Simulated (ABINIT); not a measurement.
# PbSe (Clausthalite): G0W0 in ABINIT against the exchange cutoff, part 2 of 2

Wanted: the cheapest exchange cutoff that holds the gap of PbSe (Clausthalite).

ABINIT 10.8.3; PBE and many-body steps on it, plane waves. Known limits of the many-body steps: not at the basis limit; model gap, bands may invert with spin-orbit coupling; exchange with frozen shells missing; screening runs away on this mesh; no spin-orbit coupling; coarse k mesh.

So far. Step 2 (Screening, 4×4×4 mesh, 145 bands, screening to 195.9 eV): Local fields lower ε∞ by 9 %. The value itself is an artefact of the mesh, where one narrow direct gap carries too much weight. Step 5 (15.6 Ha): The gap on the mesh goes from 0.30 eV to 0.70 eV, a correction of +0.40 eV.

## Step 6: 27.3 Ha

Level of this step: G0W0 on PBE, plane waves, norm-conserving pseudopotentials (ABINIT).

Input file run.abi:

```
acell 3*1.0 Angstrom
rprim 
  -0.000000000000 3.060650000000 3.060650000000
  3.060650000000 0.000000000000 3.060650000000
  3.060650000000 3.060650000000 -0.000000000000
ntypat 2
znucl 82 34
natom 2
typat 1 2
xred 
  0.000000000000 0.000000000000 0.000000000000
  0.500000000000 0.500000000000 0.500000000000
pp_dirpath "pseudos"
pseudos "Pb.upf, Se.upf"
ecut 39
ngkpt 4 4 4
nshiftk 1
shiftk 0 0 0
kptopt 1
chksymbreak 0
istwfk *1
occopt 1
irdwfk 1
optdriver 4
nband 145
gwcalctyp 0
ecutsigx 27.3
symsigma 1
nkptgw 2
kptgw 
  0.5000000000 0.0000000000 0.0000000000
  0.0000000000 0.0000000000 0.0000000000
bdgw 
  13 18
  13 18
ecuteps 7.2
irdscr 1
ppmodel 1
indata_prefix "in"
outdata_prefix "out"
tmpdata_prefix "tmp"
```

On the command line:

```console
$ OMP_NUM_THREADS=1 mpirun -n 8 abinit run.abi > log
```

The program printed:

```text
.Version 10.8.3 of ABINIT. v10.8.2 released Aug 2026.

 Symmetries : space group Fm -3 m (#225); Bravais cF (face-center cubic)
[... echo of the input left out ...]
== DATASET  1 ==================================================================
-   mpi_nproc: 8, omp_nthreads: 1 (-1 if OMP is not activated)

--- !DatasetInfo
iteration_state: {dtset: 1, }
dimensions: {natom: 2, nkpt: 8, mband: 145, nsppol: 1, nspinor: 1, nspden: 1, mpw: 4573, }
cutoff_energies: {ecut:  39.0, pawecutdg:  -1.0, }
[...]
Band     E0 <VxcDFT>   SigX SigC(E0)      Z dSigC/dE  Sig(E)    E-E0       E
[...]
17   8.998 -11.271  -7.663  -4.176   0.785  -0.273 -11.716  -0.446   8.553
       18   8.998 -11.271  -7.663  -4.176   0.785  -0.273 -11.716  -0.446   8.553

== END DATASET(S) ==============================================================
================================================================================

 -outvars: echo values of variables after computation  --------
           etotal      0.0000000000E+00
            nband         145
             nkpt           8
          spgroup         225
 [... the other variables as echoed above ...]

 Calculation completed.
```

Wall time 21 s (8 MPI ranks of Intel Xeon Platinum 8259CL at 2.50GHz (Skylake/Cascade Lake), shared host); peak memory 2.4 GiB; 2.7 min of CPU time.

This step gave:

* G0W0 gap on the points computed: 0.7240 eV
* starting gap on the mesh: 0.2973 eV
* k of the valence top: 0.5, 0, 0
* k of the conduction bottom: 0.5, 0, 0
* least direct G0W0 gap on the computed points: 0.7240 eV

Against the run before, the gap moves by +0.025 eV.

## Step 7: 39 Ha

Edit run.abi of step 6 so:

```diff
@@ -26,3 +26,3 @@
 gwcalctyp 0
-ecutsigx 27.3
+ecutsigx 39
 symsigma 1
```

The program printed:

```text
.Version 10.8.3 of ABINIT. v10.8.2 released Aug 2026.

 Symmetries : space group Fm -3 m (#225); Bravais cF (face-center cubic)
[... echo of the input left out ...]
== DATASET  1 ==================================================================
-   mpi_nproc: 8, omp_nthreads: 1 (-1 if OMP is not activated)

--- !DatasetInfo
iteration_state: {dtset: 1, }
dimensions: {natom: 2, nkpt: 8, mband: 145, nsppol: 1, nspinor: 1, nspden: 1, mpw: 4573, }
cutoff_energies: {ecut:  39.0, pawecutdg:  -1.0, }
[...]
Band     E0 <VxcDFT>   SigX SigC(E0)      Z dSigC/dE  Sig(E)    E-E0       E
[...]
17   8.998 -11.271  -7.663  -4.176   0.785  -0.273 -11.717  -0.446   8.553
       18   8.998 -11.271  -7.663  -4.176   0.785  -0.273 -11.717  -0.446   8.553

== END DATASET(S) ==============================================================
================================================================================

 -outvars: echo values of variables after computation  --------
           etotal      0.0000000000E+00
            nband         145
             nkpt           8
          spgroup         225
 [... the other variables as echoed above ...]

 Calculation completed.
```

The job ended after 21 s (8 MPI ranks; peak memory 2.4 GiB; 2.8 min of CPU time).

Numbers from this step:

```yaml
g0w0_gap_on_the_points_computed: 0.7230 eV
starting_gap_on_the_mesh: 0.2973 eV
k_of_the_valence_top: 0.5, 0, 0
k_of_the_conduction_bottom: 0.5, 0, 0
least_direct_g0w0_gap_on_the_computed_points: 0.7230 eV
```

Against the run before, the gap moves by −0.001 eV.

## Step 8: The runs together

Times are wall times on 8 MPI ranks of Intel Xeon Platinum 8259CL at 2.50GHz (Skylake/Cascade Lake), shared host, good to a factor of about two. A run's time includes the screening step that it read.

| run | mesh | bands | screening cutoff (eV) | DFT gap (eV) | gap on the mesh (eV) | direct (eV) | ε∞ used | time |
| --- | --- | --- | --- | --- | --- | --- | --- | --- |
| 3.9 Ha | 4×4×4 | 145 | 195.9 | 0.297 | 0.378 | 0.378 | 106.23 | 87 s |
| 7.8 Ha | 4×4×4 | 145 | 195.9 | 0.297 | 0.639 | 0.639 | 106.23 | 100 s |
| 15.6 Ha | 4×4×4 | 145 | 195.9 | 0.297 | 0.699 | 0.699 | 106.23 | 1.7 min |
| 27.3 Ha | 4×4×4 | 145 | 195.9 | 0.297 | 0.724 | 0.724 | 106.23 | 1.7 min |
| 39 Ha | 4×4×4 | 145 | 195.9 | 0.297 | 0.723 | 0.723 | 106.23 | 1.7 min |

## Step 9: What came out

* 3.9 Ha: 0.378 eV
* 7.8 Ha: 0.639 eV
* 15.6 Ha: 0.699 eV
* 27.3 Ha: 0.724 eV
* 39 Ha: 0.723 eV
* known limits: not at the basis limit; model gap, bands may invert with spin-orbit coupling; exchange with frozen shells missing; screening runs away on this mesh; no spin-orbit coupling; coarse k mesh

What this shows: The setting moved: exchange cutoff. From 3.9 Ha to 39 Ha the gap moves by +0.34 eV. It holds to 0.03 eV from 15.6 Ha on. Bands and screening cutoff are coupled, so a series along one setting does not show full convergence. Below the screening cutoff the correlation part is cut too. Bands and cutoff are finite, so the gap is not at the basis limit. The miss can reach some tenths of an eV and take either sign; the mesh is an error of its own. In the G0W0 runs levels were corrected at 2 k points alone, so a gap called «on the mesh» is the least over those, and an edge elsewhere would be missed. The 4×4×4 mesh is coarse for this cell, which bears on the long-range parts of exchange and screening. Where an edge is built on 6p states of lead, bismuth or thallium, scalar-relativistic gaps usually stand too wide, by a few tenths to over one eV. With atoms this heavy and so narrow a gap, spin-orbit coupling can invert the bands. These scalar-relativistic gaps are then model values, not to be set against experiment, and a spin-orbit change taken from DFT can't simply be added. The norm-conserving file of at least one element keeps a d shell over frozen s and p shells of the same row. Exchange with those shells is missing from the self-energy, an error of 0.3 to 0.9 eV in cases checked, whose sign depends on which edge lies on those atoms. For the PBE start: On this mesh the RPA ε∞ passes 90, more than nearly any semiconductor shows; a coarse mesh does this where one point with a narrow direct gap carries much weight. The screening is then too strong, and the G0W0 gap should not be taken as the material's.

[Paths, hosts, dates, memory and timing lines, banners, echoed tables and standing remarks are left out of the program output.]

[Logs are printed without paths, hosts, clocks, repeated set-up lines and the standing remarks that a program may print on its own settings, such as how far it seeks lower states.]

[Runs of the session that timed out or met a known fault of the program may be left out.]

[Hosts, paths, dates, database ids (printed as entryN), source tags and the programs' standing remarks are cut or masked in the printed files.]

[G0W0 gaps are taken among the corrected bands and points alone; a level outside them can change the order at an edge.]

[Where the unnamed code stands beside ABINIT at settings called matched, ABINIT's density can come from a denser mesh and the files from another edition; pairs whose starting gaps differed by over 0.03 eV were left out, so agreement reads better than it is.]
